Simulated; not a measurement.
# Bands by layer and vacuum level of the (110) face of WSi2 (12-atom slab), part 3 of 4

Wanted: the bands by layer, the work function or ionisation potential, and valence spectra of the (110) face of WSi2 (12-atom slab). Spin–orbit coupling is left out of the bands unless a step names it.

DFT, PBE, plane-wave PAW, scalar-relativistic; PAW set soft_1.

So far, work function, upper face (eV): step 2 (relaxing the atoms) 4.32.

**3. Layer-resolved bands, DOS and potential (continued)**

Regions along c: top from 13.1 to 18.9 Å, middle from 9.7 to 13.1 Å.

States with weight above 0.08 nearest the zero at (½,0) of the zone, within the window kept, -7.9 to 3.1 eV (levels that the program groups as degenerate share a row):

```tsv
E (eV)	weight, total	weight, top	weight, middle
-1.42	1.00	0.34	0.32
-0.94	1.00	0.40	0.20
-0.76	1.00	0.39	0.21
-0.63	1.00	0.41	0.18
-0.30	1.00	0.23	0.54
0.02	1.00	0.19	0.62
0.09	1.00	0.29	0.42
0.38	1.00	0.20	0.61
1.01	1.00	0.32	0.37
1.61	1.00	0.27	0.47
```

States with weight above 0.08 nearest the zero at Γ of the zone, within the window kept, -7.9 to 3.1 eV (levels that the program groups as degenerate share a row):

```tsv
E (eV)	weight, total	weight, top	weight, middle
-1.83	1.00	0.29	0.42
-1.76	1.00	0.23	0.54
-1.04	1.00	0.38	0.24
0.18	1.00	0.49	0.03
0.26	1.00	0.48	0.04
0.28	1.00	0.36	0.28
0.45	1.00	0.47	0.06
0.64	1.00	0.48	0.04
0.66	1.00	0.35	0.29
0.72	1.00	0.29	0.41
```

States with weight above 0.08 nearest the zero at (0,½) of the zone, within the window kept, -7.9 to 3.1 eV (levels that the program groups as degenerate share a row):

```tsv
E (eV)	weight, total	weight, top	weight, middle
-3.16	2.00	0.59	0.81
-2.30	2.00	0.18	1.64
-2.03	2.00	0.63	0.74
-1.64	2.00	0.89	0.22
-1.47	2.00	0.76	0.49
-0.34	2.00	0.54	0.92
0.78	2.00	0.80	0.41
2.11	2.00	0.64	0.71
2.55	2.00	0.53	0.94
3.06	2.00	0.71	0.58
```

States with weight above 0.08 nearest the zero at (½,½) of the zone, within the window kept, -7.9 to 3.1 eV (levels that the program groups as degenerate share a row):

```tsv
E (eV)	weight, total	weight, top	weight, middle
-3.16	2.00	0.59	0.81
-2.30	2.00	0.18	1.64
-2.03	2.00	0.63	0.74
-1.64	2.00	0.89	0.22
-1.47	2.00	0.76	0.49
-0.34	2.00	0.54	0.92
0.78	2.00	0.80	0.41
2.11	2.00	0.64	0.71
2.55	2.00	0.53	0.94
3.06	2.00	0.71	0.58
```

The largest force component on a free atom is 0.012 eV/Å, so the atoms are at rest for these settings too. At the Fermi level the DOS is 6.07 states/eV a cell, and on the broadened curves W 5d holds 62 % of the total there.

**4. Z+1 stand-in on atom 3**

System of this step: ReSi8W3. The cell holds 12 atoms: 8 Si, 1 Re and 3 W. Its edges and angles: a = 4.527 Å, b = 4.545 Å, c = 22.817 Å, α = 90.0°, β = 90.0°, γ = 120.1°. It derives from Si2W. Regions: L1, 3 atoms (2 Si and 1 Re); L2, 3 atoms (1 W and 2 Si); L3, 3 atoms (2 Si and 1 W); rest, 3 atoms (2 Si and 1 W). Vacuum lies along c.

An atom with a screened core hole acts much like the next element, so total energies with that element on different sites give core-level shifts.

The input, input.yaml:

```yaml
crystal:
  lattice:
    - [4.5267083761, 0.0, 0.0]
    - [-2.2816823135, 3.930769225, 0.0]
    - [0.0, 0.0, 22.8174993201]
  atoms:
    - { symbol: Si, position: [0.3230189202, 0.6615094601, 0.6527525239] }
    - { symbol: Si, position: [0.6769810798, 0.3384905399, 0.6527525239] }
    - { symbol: Re, position: [1.0, 1.0, 0.6442843955] }
    - { symbol: W, position: [1.0, 0.5, 0.549797301] }
    - { symbol: Si, position: [0.3306, 0.1653, 0.549797301] }
    - { symbol: Si, position: [0.6694, 0.8347, 0.549797301] }
    - { symbol: Si, position: [0.3306, 0.6653, 0.450202699] }
    - { symbol: W, position: [1.0, 1.0, 0.450202699] }
    - { symbol: Si, position: [0.6694, 0.3347, 0.450202699] }
    - { symbol: Si, position: [0.3230189202, 0.1615094601, 0.3472474761] }
    - { symbol: Si, position: [0.6769810798, 0.8384905399, 0.3472474761] }
    - { symbol: W, position: [1.0, 0.5, 0.3557156045] }
kpoints:
  mp_grid: { grid: [10, 10, 1] }
scf:
  occupations: { method: fermi_dirac, width: 0.05 }
  n_extra_bands: 13
hamiltonian:
  xc: pbe
  pseudopotentials: { kind: paw, paw: { folder: soft_1 } }
output:
  forces: true
  write_potential: true
  volumetric_format: []
efield:
  axis: 3
  dipole_correction: true
```

On the command line:

```sh
$ dft run input.yaml --threads 4 --pin off --max-ram 14336MiB --backend cpu --events-out ev --progress --plain --runs-dir out
```

Numbers of over 12 decimals in the logs are rounded to 6 here.

The program printed:

```text
[...]
Crystal: 12 atoms, lattice volume = 406.002 Å³
Basis set: ecut = 420 eV, 7939 PW (Γ), exchange–correlation on 64×64×320 points (8 copies of the dense FFT grid, shifted against one another)
Bands: 58, of which v1, the nominal top of the filled ones, is band 45 counted from 1 (44 counted from 0)
Symmetry: 4 space group operations
[...]
k-points: 31 of 100
[...]
SCF iter   1: F=—  HF=-47116.129651 eV  |F-HF|=—  |Δ(HF+E_count)|=         —  Δρ=3.21e-2  dr2=1.68e1  ethr=3.10e-3  p=0.000 e·Å  D=2.42e-7 V/Å  ΔV_dip=-0.00 eV  dr2_dipole=1.66e-1  V_vac-E_F(+/−)=7.16/7.16 eV  ⟨swp⟩=10.7  Hψ=10738  notcnv=0  defer=32
efield: sawtooth ramp at fractional position 0.9500 (placed from the atoms, in the widest stretch of the axis that holds none; the zero of the levels goes with the place), width 0.1000; the density the first Hamiltonian is built on has a dipole p = 0.000 e·Å; the dipole correction subtracts the counter field D = 2.42e-7 V/Å, which shifts the + side's vacuum level by -0.00 eV against the − side's; the planar-averaged density in the ramp window peaks in size at 6.1e-7 e/Å³
[...]
SCF iter   2: F=—  HF=-47116.264731 eV  |F-HF|=—  |Δ(HF+E_count)|=   1.35e-1  Δρ=2.91e-2  dr2=3.43e1  ethr=3.10e-3  p=-0.089 e·Å  D=-3.96e-2 V/Å  ΔV_dip=0.90 eV  dr2_dipole=3.38e-2  V_vac-E_F(+/−)=3.65/2.74 eV  ⟨swp⟩=8.5  Hψ=6022  notcnv=0  defer=111
[...]
SCF iter  11: F=-47113.199655 eV  HF=-47113.199655 eV  |F-HF|=2.73e-8  |Δ(HF+E_count)|=   3.17e-7  Δρ=1.53e-6  dr2=1.91e-8  ethr=1.12e-10  p=-0.038 e·Å  D=-1.70e-2 V/Å  ΔV_dip=0.39 eV  dr2_dipole=2.08e-10  V_vac-E_F(+/−)=4.62/4.23 eV  ⟨swp⟩=28.8  Hψ=18508  notcnv=0
SCF 1 converged in 11 iterations: F = -47113.199655 eV  dr2 = 1.91e-8
[...]
SCF converged after 11 iterations
Free energy (F): -47113.199655 eV
[...]
Internal energy: -47113.153613 eV  (E = F + TS)
E sigma→0 (E₀):  -47113.176634 eV
Entropy (-TS):   -0.046042 eV (-3.837 meV/atom)
Fermi energy:    3.907126 eV
Dipole field:    D = -0.017025 V/Å  (p = -0.038200 e·Å, saw-weighted, corrected)
Work function:   Φ+ = 4.6234 eV   Φ− = 4.2349 eV
Levels:          The Fermi level and band energies are counted from a zero that moves with the ramp; work functions are not
[...]
--- Forces (eV/Å), atoms counted from 1 ---
  atom   1  Si     0.10784128     0.06259832     0.16846416
  atom   2  Si    -0.10784128    -0.06259832     0.16846416
  atom   3  Re     0.00000000     0.00000000    -1.14104097
  atom   4  W      0.00000000    -0.00000000     0.00366150
  atom   5  Si     0.05885079     0.03416095     0.46049359
  atom   6  Si    -0.05885079    -0.03416095     0.46049359
  atom   7  Si     0.14434330     0.08378654    -0.30151828
  atom   8  W      0.00000000     0.00000000     0.38370542
  atom   9  Si    -0.14434330    -0.08378654    -0.30151828
  atom  10  Si     0.00861122     0.00499853     0.05890057
  atom  11  Si    -0.00861122    -0.00499853     0.05890057
  atom  12  W     -0.00000000     0.00000000    -0.01906589
  max |Σ_I F_I| component: 5.99e-5 eV/Å
--- Band table (eV; the first three rows and the last of 31) ---
  k-point 0: bands = [... 41 lower, 3.6412, 3.9834, 4.1011, 4.1398, 4.4109, 4.4475, 4.5161, 6.8998, ... 9 higher]
  k-point 1: bands = [... 41 lower, 3.2827, 3.7615, 3.7842, 4.0586, 4.2391, 4.2614, 4.4360, 6.7491, ... 9 higher]
  k-point 2: bands = [... 41 lower, 2.9378, 3.2921, 3.3359, 3.8218, 3.9359, 4.1284, 4.4898, 6.0188, ... 9 higher]
  k-point 30: bands = [... 41 lower, 3.1053, 3.4745, 3.6355, 3.9199, 4.0637, 4.6492, 5.2364, 5.4730, ... 9 higher]
```

Elapsed: 53 s, on 4 threads of Intel Xeon at 2.50GHz (Skylake/Cascade Lake), shared host; peak memory 1.1 GiB; 3.3 min of CPU time.

This step gave:

```yaml
free_energy: -47113.1997 eV
energy_at_zero_smearing: -47113.1766 eV
smearing_term_ts: 0.04604 eV
fermi_energy: 3.907 eV
symmetry_operations: 4
```

**5. Z+1 stand-in on atom 2**

A self-consistent run at this geometry gives its density, potential and energy.

System of this step: Si7PW4. The cell holds 12 atoms: 7 Si, 1 P and 4 W. Its edges and angles: a = 4.527 Å, b = 4.545 Å, c = 22.817 Å, α = 90.0°, β = 90.0°, γ = 120.1°. It derives from Si2W. Regions: L1, 3 atoms (1 P, 1 W and 1 Si); L2, 3 atoms (1 W and 2 Si); L3, 3 atoms (2 Si and 1 W); rest, 3 atoms (2 Si and 1 W). Vacuum lies along c.

The same swap on atom 2.

input.yaml: that of step 4 with these lines changed.

```diff
@@ -7,4 +7,4 @@
     - { symbol: Si, position: [0.3230189202, 0.6615094601, 0.6527525239] }
-    - { symbol: Si, position: [0.6769810798, 0.3384905399, 0.6527525239] }
-    - { symbol: Re, position: [1.0, 1.0, 0.6442843955] }
+    - { symbol: P, position: [0.6769810798, 0.3384905399, 0.6527525239] }
+    - { symbol: W, position: [1.0, 1.0, 0.6442843955] }
     - { symbol: W, position: [1.0, 0.5, 0.549797301] }
```

The program printed:

```text
[...]
Crystal: 12 atoms, lattice volume = 406.002 Å³
Basis set: ecut = 420 eV, 7939 PW (Γ), exchange–correlation on 64×64×320 points (8 copies of the dense FFT grid, shifted against one another)
Bands: 58, of which v1, the nominal top of the filled ones, is band 45 counted from 1 (44 counted from 0)
Symmetry: 2 space group operations
[...]
k-point 0: bands = [... 41 lower, 3.5726, 3.7358, 4.0986, 4.1304, 4.4227, 4.4637, 4.6009, 7.0431, ... 9 higher]
  k-point 1: bands = [... 41 lower, 3.4008, 3.4956, 3.8064, 3.9228, 4.2672, 4.3069, 4.4853, 6.8664, ... 9 higher]
  k-point 2: bands = [... 41 lower, 3.0372, 3.2800, 3.5017, 3.6185, 3.8597, 4.1188, 4.4692, 6.1104, ... 9 higher]
  k-point 30: bands = [... 41 lower, 3.1977, 3.5517, 3.8625, 3.9673, 4.2423, 4.8954, 5.3898, 5.4377, ... 9 higher]
[key lines of the parts left out:]
SCF converged after 10 iterations
Free energy (F): -46749.379918 eV
Fermi energy:    3.900964 eV
Dipole field:    D = -0.005372 V/Å  (p = -0.012053 e·Å, saw-weighted, corrected)
Work function:   Φ+ = 4.4704 eV   Φ− = 4.3478 eV
```

It took 54 s on 4 threads; peak memory 1.1 GiB; 3.4 min of CPU time.

This step gave:

| Quantity | Value |
| --- | --- |
| free energy | -46749.3799 eV |
| energy at zero smearing | -46749.3575 eV |
| smearing term TS | 0.04493 eV |
| Fermi energy | 3.901 eV |
| symmetry operations | 2 |

**6. Z+1 stand-in on atom 4**

System of this step: ReSi8W3. The cell holds 12 atoms: 8 Si, 3 W and 1 Re. Its edges and angles: a = 4.527 Å, b = 4.545 Å, c = 22.817 Å, α = 90.0°, β = 90.0°, γ = 120.1°. It derives from Si2W. Regions: L1, 3 atoms (2 Si and 1 W); L2, 3 atoms (1 Re and 2 Si); L3, 3 atoms (2 Si and 1 W); rest, 3 atoms (2 Si and 1 W). Vacuum lies along c.

The same swap on atom 4.

input.yaml: that of step 5 with these lines changed.

```diff
@@ -7,5 +7,5 @@
     - { symbol: Si, position: [0.3230189202, 0.6615094601, 0.6527525239] }
-    - { symbol: P, position: [0.6769810798, 0.3384905399, 0.6527525239] }
+    - { symbol: Si, position: [0.6769810798, 0.3384905399, 0.6527525239] }
     - { symbol: W, position: [1.0, 1.0, 0.6442843955] }
-    - { symbol: W, position: [1.0, 0.5, 0.549797301] }
+    - { symbol: Re, position: [1.0, 0.5, 0.549797301] }
     - { symbol: Si, position: [0.3306, 0.1653, 0.549797301] }
```

The program printed:

```text
[...]
Crystal: 12 atoms, lattice volume = 406.002 Å³
Basis set: ecut = 420 eV, 7939 PW (Γ), exchange–correlation on 64×64×320 points (8 copies of the dense FFT grid, shifted against one another)
Bands: 58, of which v1, the nominal top of the filled ones, is band 45 counted from 1 (44 counted from 0)
Symmetry: 4 space group operations
[...]
k-point 0: bands = [... 41 lower, 4.0137, 4.1039, 4.1994, 4.2772, 4.3999, 4.5172, 4.5966, 6.8059, ... 9 higher]
  k-point 1: bands = [... 41 lower, 3.7461, 3.8593, 3.9910, 4.1651, 4.2362, 4.3928, 4.4123, 6.5112, ... 9 higher]
  k-point 2: bands = [... 41 lower, 3.1076, 3.4809, 3.8293, 3.9449, 3.9830, 4.1668, 4.4910, 5.8708, ... 9 higher]
  k-point 30: bands = [... 41 lower, 3.2651, 3.3275, 3.4168, 3.9704, 4.0488, 4.5893, 5.2624, 5.4864, ... 9 higher]
[key lines of the parts left out:]
SCF converged after 11 iterations
Free energy (F): -47112.773863 eV
Fermi energy:    3.997441 eV
Dipole field:    D = -0.003740 V/Å  (p = -0.008391 e·Å, saw-weighted, corrected)
Work function:   Φ+ = 4.3721 eV   Φ− = 4.2868 eV
```

Elapsed: 60 s, on 4 threads; peak memory 1.1 GiB; 3.8 min of CPU time.

Numbers from this step:

- free energy: -47112.7739 eV
- energy at zero smearing: -47112.7481 eV
- smearing term TS: 0.05159 eV
- Fermi energy: 3.997 eV
- symmetry operations: 4

**7. Z+1 stand-in on atom 6**

System of this step: Si7PW4. The cell holds 12 atoms: 7 Si, 4 W and 1 P. Cell: a = 4.527 Å, b = 4.545 Å, c = 22.817 Å, α = 90.0°, β = 90.0°, γ = 120.1°. It derives from Si2W. Regions: L1, 3 atoms (2 Si and 1 W); L2, 3 atoms (1 W, 1 P and 1 Si); L3, 3 atoms (2 Si and 1 W); rest, 3 atoms (2 Si and 1 W). Vacuum lies along c.

The same swap on atom 6.

input.yaml: that of step 6 with these lines changed.

```diff
@@ -9,5 +9,5 @@
     - { symbol: W, position: [1.0, 1.0, 0.6442843955] }
-    - { symbol: Re, position: [1.0, 0.5, 0.549797301] }
+    - { symbol: W, position: [1.0, 0.5, 0.549797301] }
     - { symbol: Si, position: [0.3306, 0.1653, 0.549797301] }
-    - { symbol: Si, position: [0.6694, 0.8347, 0.549797301] }
+    - { symbol: P, position: [0.6694, 0.8347, 0.549797301] }
     - { symbol: Si, position: [0.3306, 0.6653, 0.450202699] }
```

The program printed:

```text
[...]
Crystal: 12 atoms, lattice volume = 406.002 Å³
Basis set: ecut = 420 eV, 7939 PW (Γ), exchange–correlation on 64×64×320 points (8 copies of the dense FFT grid, shifted against one another)
Bands: 58, of which v1, the nominal top of the filled ones, is band 45 counted from 1 (44 counted from 0)
Symmetry: 2 space group operations
[...]
k-point 0: bands = [... 41 lower, 4.0497, 4.1189, 4.2108, 4.3211, 4.4943, 4.5647, 4.5763, 6.5933, ... 9 higher]
  k-point 1: bands = [... 41 lower, 3.7618, 3.8793, 4.0123, 4.1789, 4.3379, 4.3823, 4.4676, 6.2151, ... 9 higher]
  k-point 2: bands = [... 41 lower, 3.1121, 3.4932, 3.7965, 3.9489, 4.0749, 4.1931, 4.5578, 5.5770, ... 9 higher]
  k-point 30: bands = [... 41 lower, 3.2226, 3.4925, 3.7364, 3.7741, 3.9222, 4.8615, 5.1552, 5.3895, ... 9 higher]
[key lines of the parts left out:]
SCF converged after 11 iterations
Free energy (F): -46749.048479 eV
Fermi energy:    4.032108 eV
Dipole field:    D = -0.003845 V/Å  (p = -0.008627 e·Å, saw-weighted, corrected)
Work function:   Φ+ = 4.3754 eV   Φ− = 4.2877 eV
```

Wall time 59 s (4 threads); peak memory 1.1 GiB.

Numbers from this step:

```
free energy             : -46749.0485 eV
energy at zero smearing : -46749.0256 eV
smearing term TS        : 0.04575 eV
Fermi energy            : 4.032 eV
symmetry operations     : 2
```

(Part 3 of 4 ends here.)

[Logs are printed without paths, hosts, clocks, repeated set-up lines and the standing remarks that a program may print on its own settings, such as how far it seeks lower states.]

[Hosts, paths, dates, database ids (printed as entryN), source tags and the programs' standing remarks are cut or masked in the printed files.]

[Maps of the electrostatic potential energy from the program leave out the sawtooth potential of an applied field or a dipole correction, so their vacuum need not be flat; work functions include it.]
